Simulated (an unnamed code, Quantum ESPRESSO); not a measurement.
**CeH2 (Fm-3m): what goes wrong in a phonon run**

What do faulty inputs do to a phonon run on CeH2 (Fm-3m)?

Program: Quantum ESPRESSO 7.5. Level of theory: DFT PBEsol, scalar-relativistic, plane waves, PseudoDojo norm-conserving, 4f in core pseudopotentials. Results are calculated unless marked as measured.

**1. Set-up**

Symmetry: Fm-3m, No. 225, cubic system. The conventional cell has a = 5.571 Å, b = 5.571 Å, c = 5.571 Å, α = 90.00°, β = 90.00°, γ = 90.00°. Nearest to Ce lie 8 H at 2.41 Å. Nearest to H lie 4 Ce at 2.41 Å. Farther neighbours are not listed.

**2. Self-consistent run for the response**

Perturbation theory inherits every error of the wavefunctions, so the threshold is set near the limit of the arithmetic. Occupations are smeared.

scf.in reads:

```
&control
   calculation = 'scf'
   prefix = 'x'
   outdir = './tmp'
   pseudo_dir = './pseudo'
   tprnfor = .true.
   tstress = .true.
/
&system
   ibrav = 2
   celldm(1) = 10.52751165
   nat = 3
   ntyp = 2
   ecutwfc = 64.0
   input_dft = 'pbesol'
   occupations = 'smearing'
   smearing = 'mv'
   degauss = 0.02
/
&electrons
   conv_thr = 1.0d-12
   mixing_beta = 0.7
   electron_maxstep = 100
/
ATOMIC_SPECIES
 Ce    140.1160  Ce.upf
 H       1.0080  H.upf
ATOMIC_POSITIONS crystal
 Ce     0.000000000   0.000000000   0.000000000
 H      0.750000000   0.750000000   0.750000000
 H      0.250000000   0.250000000   0.250000000
K_POINTS automatic
 12 12 12 0 0 0
```

Started as:

```console
> OMP_NUM_THREADS=1 mpirun -n 4 pw.x -nk 4 -in scf.in > scf.out
```

What it wrote:

```text
[banners, grids, parts of the stress and lines that vanish by symmetry left out]
Program PWSCF v.7.5
     IMPORTANT: XC functional enforced from input :
     Exchange-correlation= PBESOL
                           (   1   4  10   8   0   0   0)
[...]
kinetic-energy cutoff     =      64.0000  Ry
     charge density cutoff     =     256.0000  Ry
     scf convergence threshold =      1.0E-12
[...]
Exchange-correlation= PBESOL
                           (   1   4  10   8   0   0   0)
[...]
48 Sym. Ops., with inversion, found
[...]
number of k points=    72  Marzari-Vanderbilt smearing, width (Ry)=  0.0200
[...]
End of self-consistent calculation
[...]
the Fermi energy is     9.3266 ev
!    total energy              =     -73.77575869 Ry
[...]
convergence has been achieved in  10 iterations
[...]
atom    1 type  1   force =    -0.00000000   -0.00000000    0.00000000
     atom    2 type  2   force =     0.00000000   -0.00000000    0.00000000
     atom    3 type  2   force =    -0.00000000    0.00000000   -0.00000000
     Total force =     0.000000     Total SCF correction =     0.000000
[...]
total   stress  (Ry/bohr**3)                   (kbar)     P=       -0.08
[...]
XML data file, charge density, pseudopotentials, collected wavefunctions

   JOB DONE.
```

Run time: 8.3 s. Hardware: 4 MPI ranks of Arm Neoverse V2, shared host; 33 s of CPU time.

Read from the output:

```
volume per atom   : 14.41 Å³
pressure          : -0.008 GPa
gap on the k-mesh : 0 eV
```

The cell stands at -0.008 GPa, close enough for phonons.

**3. Zone-centre response**

At q = 0 one unit cell holds all displacements; symmetry groups them into irreducible representations that are solved one by one. With smeared occupations no response to a homogeneous field can be asked.

ph.in reads:

```
phonons
&inputph
   prefix = 'x'
   outdir = './tmp'
   fildyn = 'g.dyn'
   tr2_ph = 1.0d-18
   alpha_mix(1) = 0.4
   nmix_ph = 8
/
0.000000000 0.000000000 0.000000000
```

Started as:

```console
> OMP_NUM_THREADS=1 mpirun -n 4 ph.x -nk 4 -in ph.in > ph.out
```

What it wrote:

```text
[banners, grids, parts of the stress and lines that vanish by symmetry left out]
[banner, memory and clock lines left out]
Program PHONON v.7.5

     ./tmp/x.save/

     IMPORTANT: XC functional enforced from input :
     Exchange-correlation= PBESOL
                           (   1   4  10   8   0   0   0)
     Any further DFT definition will be discarded
     Please, verify this is what you really want

     G-vector sticks info

     Reading collected, re-writing distributed wavefunctions in ./tmp/

     Number and degeneracy of irreps per q-point
       N         xq(1)         xq(2)         xq(3)   N irreps
       1   0.000000000   0.000000000   0.000000000       3
        3   3   3

     Calculation of q =    0.0000000   0.0000000   0.0000000

     phonons

     bravais-lattice index     =            2
     lattice parameter (alat)  =      10.5275  a.u.
     unit-cell volume          =     291.6871 (a.u.)^3
     number of atoms/cell      =            3
     number of atomic types    =            2
     kinetic-energy cut-off    =      64.0000  Ry
     charge density cut-off    =     256.0000  Ry
     convergence threshold     =      1.0E-18
     beta                      =       0.4000
     number of iterations used =            8
     Exchange-correlation= PBESOL
                           (   1   4  10   8   0   0   0)

     celldm(1)=   10.52751  celldm(2)=    0.00000  celldm(3)=    0.00000
     celldm(4)=    0.00000  celldm(5)=    0.00000  celldm(6)=    0.00000

     crystal axes: (cart. coord. in units of alat)
               a(1) = ( -0.5000  0.0000  0.5000 )
               a(2) = (  0.0000  0.5000  0.5000 )
               a(3) = ( -0.5000  0.5000  0.0000 )

     reciprocal axes: (cart. coord. in units 2 pi/alat)
               b(1) = ( -1.0000 -1.0000  1.0000 )
               b(2) = (  1.0000  1.0000  1.0000 )
               b(3) = ( -1.0000  1.0000 -1.0000 )

     Atoms inside the unit cell:

     Cartesian axes

     site n.  atom      mass           positions (alat units)
        1  Ce    140.1160   tau(    1) = (    0.00000    0.00000    0.00000  )
        2  H       1.0080   tau(    2) = (   -0.75000    0.75000    0.75000  )
        3  H       1.0080   tau(    3) = (   -0.25000    0.25000    0.25000  )

     Computing dynamical matrix for
                    q = (   0.0000000   0.0000000   0.0000000 )

     49 Sym.Ops. (with q -> -q+G )

     G cutoff =  718.6736  (  20107 G-vectors)     FFT grid: ( 40, 40, 40)

     number of k points=    72  Marzari-Vanderbilt smearing, width (Ry)=  0.0200
                       cart. coord. in units 2pi/alat
        k(    1) = (   0.0000000   0.0000000   0.0000000), wk =   0.0011574
        k(    2) = (  -0.0833333   0.0833333  -0.0833333), wk =   0.0092593
        k(    3) = (  -0.1666667   0.1666667  -0.1666667), wk =   0.0092593
        [... further k-points left out ...]

     PseudoPot. # 1 for Ce read from file:
     ./pseudo/Ce.upf
     Pseudo is Norm-conserving + core correction, Zval = 11.0
     Using radial grid of 1804 points,  7 beta functions with:
                l(1) =   0
                l(2) =   0
                l(3) =   1
                l(4) =   1
                l(5) =   2
                l(6) =   2
                l(7) =   3

     PseudoPot. # 2 for H  read from file:
     ./pseudo/H.upf
     Pseudo is Norm-conserving, Zval =  1.0
     Using radial grid of 1180 points,  3 beta functions with:
                l(1) =   0
                l(2) =   0
                l(3) =   1

     Mode symmetry, O_h (m-3m)  point group:

     Atomic displacements:
     There are    3 irreducible representations

     Representation     1      3 modes -  To be done

     Representation     2      3 modes -  To be done

     Representation     3      3 modes -  To be done

     Alpha used in Ewald sum =   2.6000

     Representation #   1 modes #   1   2   3

     Self-consistent Calculation
      thresh= 1.000E-02 alpha_mix =  0.400 |ddv_scf|^2 =  1.169E-08
      thresh= 1.081E-05 alpha_mix =  0.400 |ddv_scf|^2 =  1.807E-09
      thresh= 4.251E-06 alpha_mix =  0.400 |ddv_scf|^2 =  8.922E-12
      thresh= 2.987E-07 alpha_mix =  0.400 |ddv_scf|^2 =  1.189E-13
      thresh= 3.449E-08 alpha_mix =  0.400 |ddv_scf|^2 =  2.273E-14
      thresh= 1.508E-08 alpha_mix =  0.400 |ddv_scf|^2 =  3.197E-17
      thresh= 5.654E-10 alpha_mix =  0.400 |ddv_scf|^2 =  3.496E-18
      thresh= 1.870E-10 alpha_mix =  0.400 |ddv_scf|^2 =  6.694E-21

     End of self-consistent calculation

     Convergence has been achieved

     Representation #   2 modes #   4   5   6

     Self-consistent Calculation
      thresh= 1.000E-02 alpha_mix =  0.400 |ddv_scf|^2 =  3.352E-09
      thresh= 5.790E-06 alpha_mix =  0.400 |ddv_scf|^2 =  7.465E-10
      thresh= 2.732E-06 alpha_mix =  0.400 |ddv_scf|^2 =  1.409E-11
      thresh= 3.753E-07 alpha_mix =  0.400 |ddv_scf|^2 =  6.525E-13
      thresh= 8.078E-08 alpha_mix =  0.400 |ddv_scf|^2 =  3.507E-13
      thresh= 5.922E-08 alpha_mix =  0.400 |ddv_scf|^2 =  1.755E-15
[...]
End of self-consistent calculation

     Convergence has been achieved

     Representation #   3 modes #   7   8   9

     Self-consistent Calculation
[...]
thresh= 1.811E-05 alpha_mix =  0.400 |ddv_scf|^2 =  9.804E-10
      thresh= 3.131E-06 alpha_mix =  0.400 |ddv_scf|^2 =  3.089E-12
      thresh= 1.758E-07 alpha_mix =  0.400 |ddv_scf|^2 =  6.767E-13
      thresh= 8.226E-08 alpha_mix =  0.400 |ddv_scf|^2 =  1.613E-15
      thresh= 4.016E-09 alpha_mix =  0.400 |ddv_scf|^2 =  3.722E-17
      thresh= 6.101E-10 alpha_mix =  0.400 |ddv_scf|^2 =  1.406E-18
      thresh= 1.186E-10 alpha_mix =  0.400 |ddv_scf|^2 =  3.564E-21

     End of self-consistent calculation

     Convergence has been achieved

     Number of q in the star =    1
     List of q in the star:
          1   0.000000000   0.000000000   0.000000000

     Diagonalizing the dynamical matrix

     q = (    0.000000000   0.000000000   0.000000000 )

 **************************************************************************
     freq (    1) =      -0.152089 [THz] =      -5.073140 [cm-1]
     freq (    2) =      -0.152089 [THz] =      -5.073140 [cm-1]
     freq (    3) =      -0.152089 [THz] =      -5.073140 [cm-1]
     freq (    4) =      24.979118 [THz] =     833.213699 [cm-1]
     freq (    5) =      24.979118 [THz] =     833.213699 [cm-1]
     freq (    6) =      24.979118 [THz] =     833.213699 [cm-1]
     freq (    7) =      30.287957 [THz] =    1010.297507 [cm-1]
     freq (    8) =      30.287957 [THz] =    1010.297507 [cm-1]
     freq (    9) =      30.287957 [THz] =    1010.297507 [cm-1]
 **************************************************************************

     Mode symmetry, O_h (m-3m)  point group:

     freq (   1-   3) =         -5.1  [cm-1]   --> T_1u G_15  G_4- I
     freq (   4-   6) =        833.2  [cm-1]   --> T_1u G_15  G_4- I
     freq (   7-   9) =       1010.3  [cm-1]   --> T_2g G_25' G_5+ R
```

Run time: 2 min. Hardware: 4 MPI ranks.

Read from the output:

- largest acoustic frequency at the zone centre before the sum rule: -5.07 cm⁻¹
- highest optical zone-centre mode (no LO-TO term): 1010 cm⁻¹
- lowest optical zone-centre mode: 833.2 cm⁻¹

Optical modes; normalised displacements of the dynamical-matrix file. The modes at Γ (shares of kinetic energy by element, %):

```
mode  frequency (cm⁻¹)  symmetry  Ce %  H %
   1             833.2       T1u     1   99
   2             833.2       T1u     1   99
   3             833.2       T1u     1   99
   4            1010.3       T2g     0  100
   5            1010.3       T2g     0  100
   6            1010.3       T2g     0  100
```

Displacements in mode 2 (833.2 cm⁻¹), the largest set to 1:
```
Ce1  0.01  0.00 -0.01
H2  -0.71 -0.18  1.00
H3  -0.71 -0.18  1.00
```

Displacements in mode 4 (1010.3 cm⁻¹), the largest set to 1:
```
Ce1  0.00  0.00  0.00
H2   0.05 -0.27  1.00
H3  -0.05  0.27 -1.00
```

The acoustic modes at Γ come out as far as 5.1 cm⁻¹ from zero, where they should vanish, a small numerical error.

**4. Self-consistent run for the response: the stress asked of a hybrid functional under k-point pools**

Changes to scf.in since step 2:

```diff
@@ -14,3 +14,3 @@
    ecutwfc = 64.0
-   input_dft = 'pbesol'
+   input_dft = 'pbe0'
    occupations = 'smearing'
@@ -20,5 +20,5 @@
 &electrons
-   conv_thr = 1.0d-12
+   conv_thr = 1.0d-10
    mixing_beta = 0.7
-   electron_maxstep = 100
+   electron_maxstep = 60
 /
@@ -32,2 +32,2 @@
 K_POINTS automatic
- 12 12 12 0 0 0
+ 2 2 2 0 0 0
```

Started as:

```console
> OMP_NUM_THREADS=1 mpirun -n 4 pw.x -nk 2 -in scf.in > scf.out
```

What it wrote:

```text
[banner, memory and clock lines left out]
Program PWSCF v.7.5

     IMPORTANT: XC functional enforced from input :
     Exchange-correlation= PBE0
                           (   6   4   8   4   0   0   0)
     EXX-fraction              =        0.25
     Any further DFT definition will be discarded
     Please, verify this is what you really want

     Message from routine setup :
     BEWARE: nonlinear core correction is not consistent with hybrid XC

 %%%%%%%%%%%%%%%%%%%%%%%%%%%%%%%%%%%%%%%%%%%%%%%%%%%%%%%%%%%%%%%%%%%%%%%%%%%%%%
     Error in routine setup (1):
     stress for hybrid functionals not available with pools
 %%%%%%%%%%%%%%%%%%%%%%%%%%%%%%%%%%%%%%%%%%%%%%%%%%%%%%%%%%%%%%%%%%%%%%%%%%%%%%

     stopping ...
[abort message of the MPI launcher left out]
[abort message of the MPI launcher left out]

```

Elapsed: 0.55 s, on 4 MPI ranks.

The program refused the input: “Error in routine setup (1): stress for hybrid functionals not available with pools”.

The fault: the stress asked of a hybrid functional under k-point pools.

Without stress or pools pw.x would run, but ph.x has no response for exact exchange either; displaced cells are the way.

**5. What came out**

```json
{
 "The stress asked of a hybrid functional under k-point pools (pw.x)": "refused: Error in routine setup (1): stress for hybrid functionals not available with pools"
}
```

What this shows: An error message ends the chain for the stress asked of a hybrid functional under k-point pools.

[Host names and launcher messages were left out of these logs when they were recorded.]

[Logs are printed without paths, hosts, clocks, repeated set-up lines and the standing remarks that a program may print on its own settings, such as how far it seeks lower states.]

[Hosts, paths, dates, database ids (printed as entryN), source tags and the programs' standing remarks are cut or masked in the printed files.]
